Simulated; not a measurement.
# The gap of SiC (P6_3mc): a ladder of methods and an error budget, part 2 of 3

Wanted: the gap of SiC (P6_3mc) by functionals, hybrids and G0W0, carried to the basis limit, with what remains uncertain.

Density functionals, hybrids, G0W0, plane waves, PAW. Known limits of the many-body steps: not at the basis limit.

So far. Step 5 (PBE0): The gap stands +1.64 eV against PBE. Step 6 (DDH-PBE0): The gap stands +0.92 eV against PBE; the share of exchange is 0.141, one over an ε∞ of 7.1.

In doubt: masses and optical values from hybrid runs of this build are listed as unsure (step 11), which bears on the screening that GW takes from such a start.

### 7. Dielectric tensor

The response to a uniform field gives ε∞, a yardstick for the screening that GW builds on its mesh.

This step: dielectric response by perturbation theory, PBE, plane waves, PAW.

input.yaml

```yaml
crystal:
  lattice:
    - [3.0756941497, 0.0, 0.0]
    - [-1.5378470748, 2.6636292679, 0.0]
    - [0.0, 0.0, 10.07064648]
  atoms:
    - { symbol: Si, position: [0.66666667, 0.33333333, 0.93784198] }
    - { symbol: Si, position: [0.33333333, 0.66666667, 0.43784198] }
    - { symbol: Si, position: [0.0, 0.0, 0.68789438] }
    - { symbol: Si, position: [0.0, 0.0, 0.18789438] }
    - { symbol: C, position: [0.66666667, 0.33333333, 0.74980259] }
    - { symbol: C, position: [0.33333333, 0.66666667, 0.24980259] }
    - { symbol: C, position: [0.0, 0.0, 0.50046005] }
    - { symbol: C, position: [0.0, 0.0, 0.00046005] }
kpoints:
  mp_grid: { grid: [9, 9, 2] }
hamiltonian:
  xc: pbe
scf:
  occupations: { method: fixed }
dielectric: {}
```

The run is started by

```
$ dft run input.yaml --threads 3 --pin off --max-ram 92160MiB --backend cuda --events-out ev --progress --plain --runs-dir out --devices 1 --max-vram 13GiB
```

Numbers of over 12 decimals in the logs are rounded to 6 here.

Log:

```text
GPUs: using 1 of 1 available (devices: 1).
[...]
GPU FFT provider: cuFFT
GPU libraries: cuBLAS 13.8.2, cuFFT 12.4.0, cuSOLVER 12.3.4
Crystal: 8 atoms, lattice volume = 82.504 Å³
Basis set: ecut = 420 eV, 1605 PW (Γ), exchange–correlation on 48×48×144 points (8 copies of the dense FFT grid, shifted against one another)
Bands: 24, of which v1, the nominal top of the filled ones, is band 16 counted from 1 (15 counted from 0)
Symmetry: 12 space group operations
k-points: 50 of 162 (irreducible under 2 space group operations, time reversal used)
[...]
GPU buffer pool allocated for 41472 grid points (all kernels)
[...]
SCF iter   1: F=—  HF=-3548.627537 eV  |F-HF|=—  |Δ(HF+E_count)|=         —  Δρ=2.60e-3  dr2=5.94e-3  ethr=1.77e-3  ⟨swp⟩=4.3  Hψ=5605  notcnv=0  defer=282
[...]
SCF iter   9: F=-3548.627239 eV  HF=-3548.627239 eV  |F-HF|=9.55e-12  |Δ(HF+E_count)|=  8.89e-10  Δρ=9.17e-8  dr2=4.82e-12  ethr=1.00e-12  ⟨swp⟩=9.4  Hψ=5067  notcnv=0
SCF 1 converged in 9 iterations: F = -3548.627239 eV  dr2 = 4.82e-12
[...]
the response reads at least the filled bands of the reference SCF and the lowest empty band at each k-point, and that SCF's band table does not vouch for those bands. The notice of the band table in this run's record says why
[...]
Free energy (F): -3548.627239 eV
[...]
Internal energy: -3548.627239 eV  (E = F + TS)
E sigma→0 (E₀):  -3548.627239 eV
Fermi energy:    9.587907 eV
[...]
--- Band table (eV; the first three rows and the last of 50) ---
  k-point 0: bands = [... 12 lower, 9.0044, 9.5355, 9.5879, 9.5879, 14.6983, 15.2771, 15.8902, 15.9222, ... 4 higher]
  k-point 1: bands = [... 12 lower, 9.3816, 9.3816, 9.3816, 9.3816, 14.9068, 14.9068, 16.3647, 16.3648, ... 4 higher]
  k-point 2: bands = [... 12 lower, 8.7119, 8.8201, 9.3912, 9.4893, 14.9726, 15.6106, 15.6528, 16.2367, ... 4 higher]
  k-point 49: bands = [... 12 lower, 6.3824, 6.3824, 8.1936, 8.1936, 13.8960, 13.8960, 15.1133, 15.1133, ... 4 higher]
--- Dielectric response (ions clamped): 3 representative field directions + reference, inside a basis on a mesh of 576 k-points (Σ response iterations 12) ---
  ε∞ (high-frequency dielectric tensor):
        6.976797     0.000000     0.000000
        0.000000     6.976797    -0.000000
        0.000000    -0.000000     7.278330
  Born effective charges Z* (e; rows j = field, columns β = displacement):
    site 0:
         2.69129    0.00000    0.00000
         0.00000    2.69129   -0.00000
         0.00000   -0.00000    2.65032
    site 1:
         2.69129    0.00000    0.00000
         0.00000    2.69129   -0.00000
[...]
site 2:
[...]
site 3:
[...]
site 4:
[...]
site 5:
[...]
site 6:
[...]
-0.00000    0.00000   -2.82792
    site 7:
        -2.67310   -0.00000   -0.00000
        -0.00000   -2.67310    0.00000
        -0.00000    0.00000   -2.82792
  Z* charge neutrality: 3.164e-3 e pre-enforcement
  solved inside a basis spanned on kpoints, on 12×12×4 k-points, its susceptibility summed on 14×14×4: ε∞ is read to err by 2.5e-2, Z* by 1.2e-2 e (field_mesh: kpoints solves on kpoints); Z* is corrected for what the basis lacks
[key lines of the parts left out:]
SCF converged after 9 iterations
```

Elapsed: 32 s, on 1 × NVIDIA H100 80GB HBM3 (shared by 6 runs) with 3 threads of AMD EPYC 7R13 (Zen 3), shared host; peak memory 2.1 GiB.

Numbers from this step:

- stated error of ε∞: 0.025

One over ε∞ averages 0.14, under the quarter of exact exchange in PBE0, which by this rule of thumb may open the gap too far.

High-frequency dielectric tensor:

```
6.98 0.00 0.00
0.00 6.98 0.00
0.00 0.00 7.28
```

### 8. G0W0, 6×6×2 mesh, 87 empty bands, screening to 60 eV

G0W0 replaces the xc potential by the self-energy, built once from these orbitals. Only a window of levels is corrected, while the sums run over the empty bands that the input names.

This step: G0W0 on PBE, plane waves, PAW.

input.yaml: that of step 7 with these lines changed.

```diff
@@ -15,3 +15,3 @@
 kpoints:
-  mp_grid: { grid: [9, 9, 2] }
+  mp_grid: { grid: [6, 6, 2] }
 hamiltonian:
@@ -20,2 +20,7 @@
   occupations: { method: fixed }
-dielectric: {}
+gw:
+  n_empty_bands: 87
+  ecut_chi: 60
+  qp_bands: [v2, c2]
+  qp_kpoints: band_edges
+  screening: { model: contour_deformation }
```

Log:

```text
GPUs: using 1 of 1 available (devices: 1).
[...]
GPU FFT provider: cuFFT
GPU libraries: cuBLAS 13.8.2, cuFFT 12.4.0, cuSOLVER 12.3.4
Crystal: 8 atoms, lattice volume = 82.504 Å³
Basis set: ecut = 420 eV, 1605 PW (Γ)
Bands: 24, of which v1, the nominal top of the filled ones, is band 16 counted from 1 (15 counted from 0)
Symmetry: 12 space group operations
[...]
k-points: 14 of 72
[...]
1    18     14.9083    -9.0650    -4.4284   -14.4648  0.8071    15.8877    15.8797  root
[...]
13    15      7.1385   -18.3251     3.1686   -14.9212  0.7831     6.9028     6.9033  root
    13    16      7.1385   -18.3251     3.1686   -14.9212  0.7831     6.9028     6.9033  root
    13    17     12.8315    -6.8414    -3.9675   -11.4568  0.8188    13.4822    13.4794  root
    13    18     12.8315    -6.8414    -3.9675   -11.4568  0.8188    13.4822    13.4794  root
[key lines of the parts left out:]
SCF converged after 6 iterations
Free energy (F): -3548.606253 eV
Fermi energy:    9.591641 eV
```

Elapsed: 12 s, on 1 × NVIDIA H100 80GB HBM3 (shared by 6 runs) with 3 threads; peak memory 1.1 GiB; 13 s of CPU time.

Numbers from this step:

```
bands summed                                 : 103
RPA ε∞ on this mesh (eigenvalues)            : 7.118, 7.222, 7.222
plane waves in the screening matrix          : 79
G0W0 gap on the mesh                         : 2.756 eV
k of the valence top                         : 0, 0, 0
k of the conduction bottom                   : 0, -0.5, 0
starting gap on the mesh                     : 2.224 eV
least direct G0W0 gap on the computed points : 4.026 eV
```

The gap on the mesh goes from 2.22 eV to 2.76 eV, a correction of +0.53 eV. Between the two edge states, bare exchange in place of the xc potential would open the gap by 6.95 eV, and correlation takes back 6.42 eV.

### 9. G0W0, 6×6×2 mesh, 246 empty bands, screening to 120 eV

Bands and screening cutoff are moved together, since each hides the error of the other.

input.yaml: that of step 8 with these lines changed.

```diff
@@ -21,4 +21,4 @@
 gw:
-  n_empty_bands: 87
-  ecut_chi: 60
+  n_empty_bands: 246
+  ecut_chi: 120
   qp_bands: [v2, c2]
```

Log:

```text
GPUs: using 1 of 1 available (devices: 1).
[...]
GPU FFT provider: cuFFT
GPU libraries: cuBLAS 13.8.2, cuFFT 12.4.0, cuSOLVER 12.3.4
Crystal: 8 atoms, lattice volume = 82.504 Å³
Basis set: ecut = 420 eV, 1605 PW (Γ)
Bands: 24, of which v1, the nominal top of the filled ones, is band 16 counted from 1 (15 counted from 0)
Symmetry: 12 space group operations
[...]
k-points: 14 of 72
[...]
1    18     14.9083    -9.0650    -4.8091   -14.4648  0.8018    15.5017    15.4990  root
[...]
13    15      7.1385   -18.3251     2.7289   -14.9212  0.7780     6.4589     6.4636  root
    13    16      7.1385   -18.3251     2.7289   -14.9212  0.7780     6.4589     6.4636  root
    13    17     12.8315    -6.8414    -4.2684   -11.4568  0.8161    13.1793    13.1785  root
    13    18     12.8315    -6.8414    -4.2684   -11.4568  0.8161    13.1793    13.1785  root
[key lines of the parts left out:]
SCF converged after 6 iterations
Free energy (F): -3548.606253 eV
Fermi energy:    9.591641 eV
```

The job ended after 31 s (1 × NVIDIA H100 80GB HBM3 (shared by 6 runs) with 3 threads; peak memory 1.3 GiB; 20 s of CPU time).

Numbers from this step:

```yaml
bands_summed: 262
rpa_eps_infinity_on_this_mesh_eigenvalues: 6.941, 7.021, 7.021
plane_waves_in_the_screening_matrix: 251
g0w0_gap_on_the_mesh: 3.009 eV
k_of_the_valence_top: 0, 0, 0
k_of_the_conduction_bottom: 0, -0.5, 0
starting_gap_on_the_mesh: 2.224 eV
least_direct_g0w0_gap_on_the_computed_points: 4.234 eV
```

Against the run with 6×6×2 mesh, 87 empty bands, screening to 60 eV, the gap moves by +0.25 eV.

### 10. G0W0, 6×6×2 mesh, 529 empty bands, screening to 200 eV

input.yaml: that of step 9 with these lines changed.

```diff
@@ -21,4 +21,4 @@
 gw:
-  n_empty_bands: 246
-  ecut_chi: 120
+  n_empty_bands: 529
+  ecut_chi: 200.0
   qp_bands: [v2, c2]
```

Log:

```text
GPUs: using 1 of 1 available (devices: 1).
[...]
GPU FFT provider: cuFFT
GPU libraries: cuBLAS 13.8.2, cuFFT 12.4.0, cuSOLVER 12.3.4
Crystal: 8 atoms, lattice volume = 82.504 Å³
Basis set: ecut = 420 eV, 1605 PW (Γ)
Bands: 24, of which v1, the nominal top of the filled ones, is band 16 counted from 1 (15 counted from 0)
Symmetry: 12 space group operations
[...]
k-points: 14 of 72
[...]
GPU buffer pool allocated for 41472 grid points (all kernels)
[...]
SCF iter   1: F=—  HF=-3548.606233 eV  |F-HF|=—  |Δ(HF+E_count)|=         —  Δρ=2.41e-3  dr2=4.82e-3  ethr=1.77e-3  ⟨swp⟩=4.3  Hψ=1583  notcnv=0  defer=80
[...]
SCF iter   6: F=-3548.606253 eV  HF=-3548.606253 eV  |F-HF|=2.37e-8  |Δ(HF+E_count)|=   8.81e-7  Δρ=7.53e-6  dr2=4.96e-8  ethr=3.13e-10  ⟨swp⟩=9.4  Hψ=1531  notcnv=0
SCF 1 converged in 6 iterations: F = -3548.606253 eV  dr2 = 4.96e-8
[...]
G₀W₀ screening: q 1/14
[... further progress lines ...]
SCF converged after 6 iterations
Free energy (F): -3548.606253 eV
[...]
Internal energy: -3548.606253 eV  (E = F + TS)
E sigma→0 (E₀):  -3548.606253 eV
Fermi energy:    9.591641 eV
[...]
--- Band table (eV; the first three rows and the last of 14) ---
  k-point 0: bands = [... 12 lower, 9.0079, 9.5391, 9.5916, 9.5916, 14.6998, 15.2784, 15.8933, 15.9238, ... 4 higher]
  k-point 1: bands = [... 12 lower, 9.3852, 9.3852, 9.3852, 9.3852, 14.9083, 14.9083, 16.3668, 16.3668, ... 4 higher]
  k-point 2: bands = [... 12 lower, 8.3657, 8.4272, 9.2060, 9.3454, 14.3728, 15.0598, 15.3370, 16.4075, ... 4 higher]
  k-point 13: bands = [... 12 lower, 6.8362, 6.8362, 7.1385, 7.1385, 12.8315, 12.8315, 16.2794, 16.2794, ... 4 higher]
[...]
0    15      9.5916   -18.3593     1.8637   -15.7701  0.7883     8.8623     8.8661  root
     0    16      9.5916   -18.3593     1.8637   -15.7701  0.7883     8.8623     8.8661  root
     0    17     14.6998    -9.1253    -4.9424   -14.4751  0.8016    15.1086    15.1073  root
     0    18     15.2784    -8.9369    -5.0677   -14.4368  0.7989    15.7123    15.7107  root
     1    15      9.3852   -18.3985     1.9258   -15.7316  0.7877     8.6402     8.6442  root
     1    16      9.3852   -18.3985     1.9258   -15.7316  0.7877     8.6402     8.6442  root
     1    17     14.9083    -9.0650    -4.9833   -14.4648  0.8008    15.3262    15.3248  root
     1    18     14.9083    -9.0650    -4.9833   -14.4648  0.8008    15.3262    15.3248  root
     2    15      9.2060   -18.2963     1.8949   -15.6599  0.7875     8.4603     8.4644  root
     2    16      9.3454   -18.4973     1.9395   -15.8138  0.7874     8.5974     8.6014  root
     2    17     14.3728    -7.4895    -4.7987   -12.6321  0.8074    14.7178    14.7168  root
     2    18     15.0598    -7.5137    -4.9570   -12.8496  0.8023    15.4400    15.4387  root
     3    15      9.0339   -18.4547     2.0226   -15.6662  0.7865     8.2635     8.2680  root
     3    16      9.0339   -18.4547     2.0226   -15.6662  0.7865     8.2635     8.2680  root
     3    17     14.5302    -7.5288    -4.8382   -12.7183  0.8065    14.8825    14.8815  root
     3    18     14.5302    -7.5288    -4.8382   -12.7183  0.8065    14.8825    14.8815  root
     4    15      8.2214   -18.0521     2.0958   -15.1625  0.7846     7.4223     7.4277  root
     4    16      8.7481   -18.5972     2.1233   -15.6868  0.7851     7.9562     7.9611  root
     4    17     12.5993    -7.5023    -4.3814   -12.1273  0.8142    12.8433    12.8429  root
     4    18     12.8339    -7.1650    -4.4316   -11.8358  0.8120    13.0735    13.0731  root
     5    15      8.3426   -18.5111     2.2308   -15.4675  0.7835     7.5241     7.5297  root
     5    16      8.3426   -18.5111     2.2308   -15.4675  0.7835     7.5241     7.5297  root
     5    17     12.8072    -7.3659    -4.4307   -12.0440  0.8131    13.0549    13.0545  root
     5    18     12.8072    -7.3659    -4.4307   -12.0440  0.8131    13.0549    13.0545  root
[...]
12    15      6.7193   -17.8875     2.5439   -14.4674  0.7749     5.8343     5.8432  root
    12    16      7.9195   -18.6871     2.3360   -15.5219  0.7810     7.0841     7.0903  root
    12    17     13.5649    -7.0926    -4.4881   -11.8432  0.8091    13.8279    13.8274  root
    12    18     13.5649    -7.0926    -4.4881   -11.8432  0.8091    13.8279    13.8274  root
    13    15      7.1385   -18.3251     2.5304   -14.9212  0.7765     6.2568     6.2651  root
    13    16      7.1385   -18.3251     2.5304   -14.9212  0.7765     6.2568     6.2651  root
    13    17     12.8315    -6.8414    -4.3827   -11.4568  0.8155    13.0645    13.0642  root
    13    18     12.8315    -6.8414    -4.3827   -11.4568  0.8155    13.0645    13.0642  root
```

Elapsed: 61 s, on 1 × NVIDIA H100 80GB HBM3 (shared by 6 runs) with 3 threads; peak memory 1.9 GiB.

Numbers from this step:

```
bands summed                                 : 545
RPA ε∞ on this mesh (eigenvalues)            : 6.934, 7.013, 7.013
plane waves in the screening matrix          : 527
q-points in the mesh                         : 72
G0W0 gap on the mesh                         : 3.136 eV
k of the valence top                         : 0, 0, 0
k of the conduction bottom                   : 0, -0.5, 0
starting gap on the mesh                     : 2.224 eV
Z at the valence top                         : 0.7883
Z at the conduction bottom                   : 0.8147
least direct G0W0 gap on the computed points : 4.340 eV
```

Against the run with 6×6×2 mesh, 246 empty bands, screening to 120 eV, the gap moves by +0.13 eV.

Limits: finite bands, cutoff and mesh. v1 is the top filled band, c1 the lowest empty one. Levels before and after the correction, in eV, zero at the valence-band top of each column:

```
           conduction bottom  valence top
Kohn-Sham               2.22         0.00
     G0W0               3.14         0.00
```

```csv
,level,occupation,energy (eV)
Kohn-Sham,Γ v2-v1,2,0.000
Kohn-Sham,Γ c1,0,5.108
Kohn-Sham,Γ c2,0,5.687
Kohn-Sham,(0 -0.5 0) v2,2,-1.579
Kohn-Sham,(0 -0.5 0) v1,2,-1.123
Kohn-Sham,(0 -0.5 0) c1,0,2.224
Kohn-Sham,(0 -0.5 0) c2,0,2.356
G0W0,Γ v2-v1,2,0.000
G0W0,Γ c1,0,6.241
G0W0,Γ c2,0,6.845
G0W0,(0 -0.5 0) v2,2,-1.676
G0W0,(0 -0.5 0) v1,2,-1.204
G0W0,(0 -0.5 0) c1,0,3.136
G0W0,(0 -0.5 0) c2,0,3.289
```

The parts of the quasiparticle energy at the two band edges (eV; QP = start + Σx + Σc − Vxc):

| run | edge | start | Σx | Σc | Vxc | Z | QP |
| --- | --- | --- | --- | --- | --- | --- | --- |
| 103 bands | valence top | 9.59 | -18.36 | 2.67 | -15.77 | 0.80 | 9.67 |
| 103 bands | conduction bottom | 11.82 | -7.43 | -3.75 | -11.79 | 0.82 | 12.42 |
| 262 bands | valence top | 9.59 | -18.36 | 2.12 | -15.77 | 0.79 | 9.12 |
| 262 bands | conduction bottom | 11.82 | -7.43 | -4.05 | -11.79 | 0.82 | 12.13 |
| 545 bands | valence top | 9.59 | -18.36 | 1.86 | -15.77 | 0.79 | 8.87 |
| 545 bands | conduction bottom | 11.82 | -7.43 | -4.17 | -11.79 | 0.81 | 12.00 |

### 11. G0W0@HSE06, 6×6×2 mesh, 246 empty bands, screening to 120 eV

One-shot GW remembers its start. Another functional's orbitals and levels show by how much. Bands and cutoff differ from the step before, so it is read against an earlier run that matches them.

This step: G0W0 on HSE06, plane waves, PAW.

input.yaml: that of step 10 with these lines changed.

```diff
@@ -17,3 +17,3 @@
 hamiltonian:
-  xc: pbe
+  xc: hse06
 scf:
@@ -21,4 +21,4 @@
 gw:
-  n_empty_bands: 529
-  ecut_chi: 200.0
+  n_empty_bands: 246
+  ecut_chi: 120
   qp_bands: [v2, c2]
```

Log:

```text
GPUs: using 1 of 1 available (devices: 1).
[...]
GPU FFT provider: cuFFT
GPU libraries: cuBLAS 13.8.2, cuFFT 12.4.0, cuSOLVER 12.3.4
Crystal: 8 atoms, lattice volume = 82.504 Å³
Basis set: ecut = 420 eV, 1605 PW (Γ)
Bands: 24, of which v1, the nominal top of the filled ones, is band 16 counted from 1 (15 counted from 0)
Symmetry: 12 space group operations
[...]
k-points: 14 of 72
[...]
1    17     15.5042    -8.8617    -4.5870   -13.7121  0.8230    15.7679    15.7675  root
     1    18     15.5042    -8.8617    -4.5870   -13.7121  0.8230    15.7679    15.7675  root
[...]
13    15      6.3183   -18.3747     2.5154   -15.7200  0.8021     6.1790     6.1791  root
    13    16      6.3183   -18.3747     2.5154   -15.7200  0.8021     6.1790     6.1791  root
    13    17     13.2010    -6.6404    -4.1320   -10.9420  0.8355    13.3708    13.3706  root
    13    18     13.2010    -6.6404    -4.1320   -10.9420  0.8355    13.3708    13.3706  root
[key lines of the parts left out:]
Free energy (F): -3551.156451 eV
Fermi energy:    8.990366 eV
```

Wall time 51 s (1 × NVIDIA H100 80GB HBM3 (shared by 6 runs) with 3 threads); peak memory 1.6 GiB.

Numbers from this step:

```
bands summed                                 : 262
RPA ε∞ on this mesh (eigenvalues)            : 5.720, 5.749, 5.749
plane waves in the screening matrix          : 251
G0W0 gap on the mesh                         : 3.399 eV
k of the valence top                         : 0, 0, 0
k of the conduction bottom                   : 0, -0.5, 0
starting gap on the mesh                     : 3.141 eV
least direct G0W0 gap on the computed points : 4.659 eV
```

Against the run with 6×6×2 mesh, 246 empty bands, screening to 120 eV on PBE, the gap moves by +0.39 eV, while the start moved by +0.92 eV.

### 12. G0W0@PBE, 6×6×2 mesh, 246 empty bands, screening to 120 eV, plasmon pole

A plasmon pole stands in for the full frequency dependence of the screening; this run shows what that costs in accuracy.

This step: G0W0 on PBE, plane waves, PAW.

input.yaml: that of step 11 with these lines changed.

```diff
@@ -17,3 +17,3 @@
 hamiltonian:
-  xc: hse06
+  xc: pbe
 scf:
@@ -25,2 +25,2 @@
   qp_kpoints: band_edges
-  screening: { model: contour_deformation }
+  screening: { model: godby_needs }
```

Log:

```text
GPUs: using 1 of 1 available (devices: 1).
[...]
GPU FFT provider: cuFFT
GPU libraries: cuBLAS 13.8.2, cuFFT 12.4.0, cuSOLVER 12.3.4
Crystal: 8 atoms, lattice volume = 82.504 Å³
Basis set: ecut = 420 eV, 1605 PW (Γ)
Bands: 24, of which v1, the nominal top of the filled ones, is band 16 counted from 1 (15 counted from 0)
Symmetry: 12 space group operations
[...]
k-points: 14 of 72
[...]
1    18     14.9083    -9.0650    -4.7817   -14.4648  0.8080    15.5286    15.5264  root
[...]
13    15      7.1385   -18.3251     2.7720   -14.9212  0.7884     6.5042     6.5067  root
    13    16      7.1385   -18.3251     2.7720   -14.9212  0.7884     6.5042     6.5067  root
    13    17     12.8315    -6.8414    -4.2436   -11.4568  0.8202    13.2039    13.2033  root
    13    18     12.8315    -6.8414    -4.2436   -11.4568  0.8202    13.2039    13.2033  root
[key lines of the parts left out:]
SCF converged after 6 iterations
Free energy (F): -3548.606253 eV
Fermi energy:    9.591641 eV
```

Run time: 20 s. Hardware: 1 × NVIDIA H100 80GB HBM3 (shared by 6 runs) with 3 threads; peak memory 1.4 GiB; 31 s of CPU time.

Numbers from this step:

```yaml
bands_summed: 262
plasmon_pole_fit_frequency: 23.13 eV
rpa_eps_infinity_on_this_mesh_eigenvalues: 6.941, 7.021, 7.021
plane_waves_in_the_screening_matrix: 251
g0w0_gap_on_the_mesh: 2.965 eV
k_of_the_valence_top: 0, 0, 0
k_of_the_conduction_bottom: 0, -0.5, 0
starting_gap_on_the_mesh: 2.224 eV
least_direct_g0w0_gap_on_the_computed_points: 4.198 eV
```

Against the run with 6×6×2 mesh, 246 empty bands, screening to 120 eV, the gap moves by −0.04 eV.

(Continued in part 3 of 3.)

[Paths, hosts, dates, memory and timing lines, banners, echoed tables and standing remarks are left out of the program output.]

[Logs are printed without paths, hosts, clocks, repeated set-up lines and the standing remarks that a program may print on its own settings, such as how far it seeks lower states.]

[Runs of the session that timed out or met a known fault of the program may be left out.]

[Cells called generated may have been cut or substituted from an entry of the Crystallography Open Database or the Materials Project.]

[Hosts, paths, dates, database ids (printed as entryN), source tags and the programs' standing remarks are cut or masked in the printed files.]
